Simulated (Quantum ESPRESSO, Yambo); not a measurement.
**CdWO4 (P2/c): changed settings of a GW run in Yambo**

What do changed inputs do to GW on CdWO4 (P2/c)?

Program: Yambo 5.3.0. Level of theory: LDA and many-body steps on it, plane waves. Results are calculated unless marked as measured.

## 1. Starting point

It takes space group P2/c (No. 13, monoclinic). Conventional cell: a = 5.040 Å, b = 5.870 Å, c = 5.084 Å, α = 90.00°, β = 91.48°, γ = 90.00°. Cd has 6 O at 2.20 to 2.43 Å nearest. Nearest to W lie 6 O at 1.78 to 2.15 Å. Nearest to O lie 2 W at 1.92 to 2.15 Å and 1 Cd at 2.20 Å. Nearest to O lie 1 W at 1.78 Å and 2 Cd at 2.28 to 2.43 Å. Farther neighbours and most contacts between anions are not listed.

As a file:

```cif
data_structure
_symmetry_space_group_name_H-M 'P2/c'
_symmetry_Int_Tables_number 13
_cell_length_a 5.0400
_cell_length_b 5.8701
_cell_length_c 5.0841
_cell_angle_alpha 90.000
_cell_angle_beta 91.476
_cell_angle_gamma 90.000
_cell_volume 150.36
loop_
_atom_site_label
_atom_site_type_symbol
_atom_site_symmetry_multiplicity
_atom_site_Wyckoff_symbol
_atom_site_fract_x
_atom_site_fract_y
_atom_site_fract_z
_atom_site_occupancy
Cd1 Cd 2 f 0.50000 0.69729 0.25000 1
W1 W 2 e 0.00000 0.17855 0.25000 1
O1 O 4 g 0.20180 0.09550 0.95040 1
O2 O 4 g 0.24200 0.37030 0.38390 1
```

The cell and positions come from the Crystallography Open Database and are kept as given unless a step says otherwise. Spin-orbit coupling is left out unless a step names it.

## 2. Base

This step: Yambo 5.3.0; G0W0 on LDA, plane waves, norm-conserving pseudopotentials.

Now the one-shot GW correction: screening in the RPA, then the self-energy of the levels asked for.

Contents of gw2.in:

```
HF_and_locXC
gw0
dyson
ppa
em1d
rim_cut
RandQpts= 1000000
RandGvec= 1 RL
EXXRLvcs= 94 Ry
VXCRLvcs= 376 Ry
Chimod= "HARTREE"
% BndsRnXp
 1 | 176 |
%
NGsBlkXp= 6 Ry
% LongDrXp
 1 | 1 | 1 |
%
% GbndRnge
 1 | 176 |
%
DysSolver= "n"
ExtendOut
PPAPntXp= 27.21138 eV
% QPkrange
 3 | 3 | 57 | 60 |
 1 | 1 | 57 | 60 |
%
```

Started as:

```sh
> OMP_NUM_THREADS=2 mpirun -n 4 yambo -F gw2.in -J gw2 -C gw2 > gw2.log
```

Log:

```text
 Yambo, version 5.3.0

 [02] CORE Variables Setup
 =========================

  [... cell, symmetries and grids as in the set-up ...]

  [02.05] Energies & Occupations
  ==============================

  [X] === General ===
  [X] Electronic Temperature                        :  0.000000  0.000000 [eV K]
  [X] Bosonic    Temperature                        :  0.000000  0.000000 [eV K]
  [X] Finite Temperature mode                       : no
  [X] El. density                                   :  0.77146E+24 [cm-3]
  [X] Fermi Level                                   :  8.728327 [eV]

  [X] === Gaps and Widths ===
  [X] Conduction Band Min                           :  2.997649 [eV]
  [X] Valence Band Max                              :  0.000000 [eV]
  [X] Filled Bands                                  :   58
  [X] Empty Bands                                   :    59   349
  [X] Direct Gap                                    :  2.997649 [eV]
  [X] Direct Gap localized at k                     :  3
  [X] Indirect Gap                                  :  2.997649 [eV]
  [X] Indirect Gap between kpts                     :  3  3
  [X] Last valence band width                       :  0.441199 [eV]
  [X] 1st conduction band width                     :  0.717368 [eV]

 [03] Transferred momenta grid and indexing
 ==========================================

 IBZ Q-points                                      :  12
 BZ  Q-points                                      :  16

 K/Q-points units:
 rlu = crystal or reduced units; cc = cartesian coordinates; iku = interal k-units

 Q [ 1]         [rlu]:  0.000000  0.000000  0.000000
 Q [ 2]         [rlu]:  0.35366E-17   0.0000     -0.50000
 Q [ 3]         [rlu]:  0.000000 -0.500000  0.000000
 Q [ 4]         [rlu]:  0.35366E-17 -0.50000     -0.50000
 Q [ 5]         [rlu]:  0.25000       0.0000     -0.63661E-18
 Q [ 6]         [rlu]:  0.250000  0.000000 -0.500000
 Q [ 7]         [rlu]:  0.25000     -0.50000     -0.63661E-18
 Q [ 8]         [rlu]:  0.250000 -0.500000 -0.500000
 Q [ 9]         [rlu]: -0.50000       0.0000      0.12732E-17
 Q [10]         [rlu]:  0.500000  0.000000 -0.500000
 Q [11]         [rlu]: -0.50000     -0.50000      0.12732E-17
 Q [12]         [rlu]:  0.500000  0.500000 -0.500000

 [04] Coloumb potential Random Integration (RIM)
 ===============================================

  [04.01] RIM initialization
  ==========================

  * Diagonal components only detected *

  8 x (sBL volume)        :  0.122227 [a.u.]
  sBZ random points       :  1000000
  Points outside the sBZ  :   7990763
  RL volume               :  0.244454 [a.u.]
  Integrated volume       :  0.244736 [a.u.]

  [04.02] RIM integrals
  =====================

  Gamma point sphere radius             :  0.090020 [a.u.]
  Points outside the sphere             :   802047
  [Int_sBZ(q=0) 1/q^2]*(Vol_sBZ)^(-1/3) =:  7.360908
                                 should be <:  7.795600

  Summary of Coulomb integrals for non-metallic bands |Q|[au] RIM/Bare

  Q [1] 0.100000E-4 0.944239 * Q [5] 0.164981 0.757648
  Q [3] 0.283208 1.090704 * Q [2] 0.327100 1.166716
  Q [7] 0.327758 1.035984 * Q [9] 0.329963 0.924099
  Q [6] 0.362537 1.099478 * Q [4] 0.432668 1.091057
  Q [11] 0.434836 0.993103 * Q [10] 0.458595 1.023114
  Q [8] 0.460044 1.064249 * Q [12] 0.538996 1.023870

 [05] Dipoles
 ============

  [05.01] Setup: observables and procedures
  =========================================

  [WARNING] [x,Vnl] slows the Dipoles computation. To neglect it rename the ns.kb_pp file

 [06] Dynamic Dielectric Matrix (PPA)
 ====================================

 [WR./gw2//ndb.pp]---------------------------------------------------------------
  Brillouin Zone Q/K grids (IBZ/BZ)                :  12  16  12  16
  RL vectors                                       :  18397 [WF]
  Coulomb cutoff potential                         : none
  Electronic Temperature                           :  0.000000 [K]
  Bosonic    Temperature                           :  0.000000 [K]
  PPA    diel. fun.  energies                      : Slater exchange(X)+Perdew & Wang(C)
  wavefunctions                                    : Slater exchange(X)+Perdew & Wang(C)
  Global Gauge                                     : length
  X matrix size                                    :  261
  X band range                                     :    1  176
  X e/h energy range                               : -1.000000 -1.000000 [eV]
  X Time ordering                                  : R
  X Hxc Kernel                                     : HARTREE
  X Drude frequency                                :  0.000000  0.000000
  X poles                                          :  100.0000 [o/o]
  RL vectors in the sum                            :  18397
  [r,Vnl] included                                 : yes
  Field direction                                  :  0.577350E-5  0.577350E-5  0.577350E-5
  BZ energy Double Grid                            : no
  BZ energy DbGd points                            : 0
  BZ Q point size factor                           : -1.000000
  X Optical Averaged directions                    : none

 [07] Local Exchange-Correlation + Non-Local Fock
 ================================================

 [VXC] Plane waves :  125031
 [EXS] Plane waves :  15645

 QP @ state[ 1 ] K range:  1  1
 QP @ state[ 1 ] b range:   57   60
 QP @ state[ 2 ] K range:  3  3
 QP @ state[ 2 ] b range:   57   60

 [xc] Functional : Slater exchange(X)+Perdew & Wang(C)
 [xc] LIBXC used to calculate xc functional
  PP Number of Atomic Species                      :  3
  NLCC RL compoments                               :  125031
  PP Number of Atomic Species                      :  3
  NLCC RL compoments                               :  125031

 [xc] E_xc :  -72.74790 [Ha]
      E_xc :  -145.4958 [Ry]

  Local XC kind (lXC) : Slater exchange(X)+Perdew & Wang(C)
  Non-Local XC kind (nlXC) : Hartree-Fock

  Corrections @ K [1] :  [eV]
 <57|nlXC|57> = -24.80884 -0.16259E-17 <57|lXC|57> = -19.76322  0.000000
 <58|nlXC|58> = -25.53299 -0.79808E-17 <58|lXC|58> = -20.82945 -0.18882E-15
 <59|nlXC|59> = -11.91698  0.66353E-18 <59|lXC|59> = -17.16864  0.37763E-15
 <60|nlXC|60> = -12.37477 -0.20737E-17 <60|lXC|60> = -18.08660 -0.59005E-17

  Corrections @ K [3] :  [eV]
 <57|nlXC|57> = -24.48096 -0.47020E-17 <57|lXC|57> = -19.43870 -0.15489E-16
 <58|nlXC|58> = -25.78578 -0.78411E-17 <58|lXC|58> = -20.95771  0.18882E-15
 <59|nlXC|59> = -11.49919  0.26015E-17 <59|lXC|59> = -17.10840 -0.64906E-16
 <60|nlXC|60> = -11.09630 -0.16446E-17 <60|lXC|60> = -16.65712 -0.21242E-15

 [08] Dyson equation: Newton solver
 ==================================

  [08.01] G0W0 (W PPA)
  ====================

  [  GW  ] Bands range     :    1  176
  [GW/PPA] G damping       :  0.100000 [eV]

  QP @ state[ 1 ] K range:  1  1
  QP @ state[ 1 ] b range:   57   60
  QP @ state[ 2 ] K range:  3  3
  QP @ state[ 2 ] b range:   57   60

   Sc/G bands                                       :    1  176
   Sc/G damping                                     :  0.100000 ev
   Sc bands terminator                              : no
   Sx RL components                                 :  15645

   QP @ state[ 1 ] K range                          :  1  1
   QP @ state[ 1 ] b range                          :   57   60
   QP @ state[ 2 ] K range                          :  3  3
   QP @ state[ 2 ] b range                          :   57   60
   GF energies kind                                 : Slater exchange(X)+Perdew & Wang(C)
   GF WF`s kind                                     : Slater exchange(X)+Perdew & Wang(C)
   Xs energies kind                                 : Slater exchange(X)+Perdew & Wang(C)
   Xs WF`s kind                                     : Slater exchange(X)+Perdew & Wang(C)

 [11] Game Over & Game summary
```

Wall time 2.3 min (4 MPI ranks of Arm Neoverse V2, shared host); peak memory 7.4 GiB; 16 min of CPU time.

This step gave:

- G0W0 gap on the points computed: 4.878 eV
- starting gap on the mesh: 2.998 eV
- k of the valence top: 0, -0.5, 0
- k of the conduction bottom: 0, -0.5, 0
- least direct G0W0 gap on the computed points: 4.878 eV
- Z at the valence top: 0.7871
- Z at the conduction bottom: 0.8244

The gap on the mesh goes from 3.00 eV to 4.88 eV, a correction of +1.88 eV.

## 3. Scissors in G

gw6.in, as its differences from gw2.in of step 2:

```diff
@@ -28 +28,4 @@
 %
+% GfnQP_E
+ 1.0 | 1.0 | 1.0 |
+%
```

Started as:

```sh
> OMP_NUM_THREADS=2 mpirun -n 4 yambo -F gw6.in -J gw6,gw2_W -C gw6 > gw6.log
```

Log:

```text
 Yambo, version 5.3.0

 [02] CORE Variables Setup
 =========================

  [... cell, symmetries and grids as in the set-up ...]

  [02.05] Energies & Occupations
  ==============================

  [X] === General ===
  [X] Electronic Temperature                        :  0.000000  0.000000 [eV K]
  [X] Bosonic    Temperature                        :  0.000000  0.000000 [eV K]
  [X] Finite Temperature mode                       : no
  [X] El. density                                   :  0.77146E+24 [cm-3]
  [X] Fermi Level                                   :  8.728327 [eV]

  [X] === Gaps and Widths ===
  [X] Conduction Band Min                           :  2.997649 [eV]
  [X] Valence Band Max                              :  0.000000 [eV]
  [X] Filled Bands                                  :   58
  [X] Empty Bands                                   :    59   349
  [X] Direct Gap                                    :  2.997649 [eV]
  [X] Direct Gap localized at k                     :  3
  [X] Indirect Gap                                  :  2.997649 [eV]
  [X] Indirect Gap between kpts                     :  3  3
  [X] Last valence band width                       :  0.441199 [eV]
  [X] 1st conduction band width                     :  0.717368 [eV]

 [03] Transferred momenta grid and indexing
 ==========================================

 IBZ Q-points                                      :  12
 BZ  Q-points                                      :  16

 K/Q-points units:
 rlu = crystal or reduced units; cc = cartesian coordinates; iku = interal k-units

 Q [ 1]         [rlu]:  0.000000  0.000000  0.000000
 Q [ 2]         [rlu]:  0.35366E-17   0.0000     -0.50000
 Q [ 3]         [rlu]:  0.000000 -0.500000  0.000000
[...]
[G+QP] 1st conduction band width                  :  0.717368 [eV]

  [coarse-grid] Minimum Bare Gap        [ev]:  2.997649
  [coarse-grid] Minimum Gap Correction  [ev]:  1.000000

  Eqp @ K [ 1]
  -99.45815 -99.45799 -74.05572 -74.04988 -60.65463 -60.65231 -60.64339 -60.64115
  -60.61351 -60.61335 -38.42958 -38.40300 -38.39393 -38.31560 -38.31544 -38.24455
  -17.72640 -16.55433 -16.33939 -16.32500 -16.31049 -16.11747 -15.90156 -15.72812
[...]
[... 3 further rows ...]
[...]
Eqp @ K [ 2]
[...]
[... 3 further rows ...]
[...]
Eqp @ K [ 3]
[...]
[... 3 further rows ...]
[...]
Eqp @ K [ 8]
[...]
[... 3 further rows ...]
[...]
Eqp @ K [ 9]
[...]
[... 45 further rows ...]
   25.46862  25.46862  25.76018  25.76018  26.14848  26.14848  27.40335  27.40335
   27.96467  27.96467  29.00931  29.00931  29.50254  29.50254  30.50648  30.50648

 [06] Dipoles
 ============

  [06.01] Setup: observables and procedures
  =========================================

 [07] Dynamic Dielectric Matrix (PPA)
 ====================================

   Sc/G bands                                       :    1  176
   Sc/G damping                                     :  0.100000 ev
   Sc bands terminator                              : no
   Sx RL components                                 :  15645

   QP @ state[ 1 ] K range                          :  1  1
   QP @ state[ 1 ] b range                          :   57   60
   QP @ state[ 2 ] K range                          :  3  3
   QP @ state[ 2 ] b range                          :   57   60
   GF energies kind                                 : Slater exchange(X)+Perdew & Wang(C)+ user defined corrections @E
   GF WF`s kind                                     : Slater exchange(X)+Perdew & Wang(C)
   Xs energies kind                                 : Slater exchange(X)+Perdew & Wang(C)
   Xs WF`s kind                                     : Slater exchange(X)+Perdew & Wang(C)

 [12] Game Over & Game summary
```

The job ended after 17 s (4 MPI ranks; peak memory 7.2 GiB; 2 min of CPU time).

This step gave:

```yaml
g0w0_gap_on_the_points_computed: 5.003 eV
starting_gap_on_the_mesh: 2.998 eV
k_of_the_valence_top: 0, -0.5, 0
k_of_the_conduction_bottom: 0, -0.5, 0
least_direct_g0w0_gap_on_the_computed_points: 5.003 eV
z_at_the_valence_top: 0.7883
z_at_the_conduction_bottom: 0.8328
```

The program's own table gives 5.170 eV, which is too large where the input levels are shifted: this version takes Σc at the unshifted level E₀, yet steps from the shifted one. The value above is the Newton step from E₀, E₀ + Z(Σc + Σx − Vxc), rebuilt from the printed columns.

(Continued in part 2 of 2.)

[Paths, hosts, dates, memory and timing lines, banners, echoed tables and standing remarks are left out of the program output.]

[Logs are printed without paths, hosts, clocks, repeated set-up lines and the standing remarks that a program may print on its own settings, such as how far it seeks lower states.]

[Runs of the session that timed out or met a known fault of the program may be left out.]

[Hosts, paths, dates, database ids (printed as entryN), source tags and the programs' standing remarks are cut or masked in the printed files.]

[This study's Quantum ESPRESSO runs used version 7.5.]
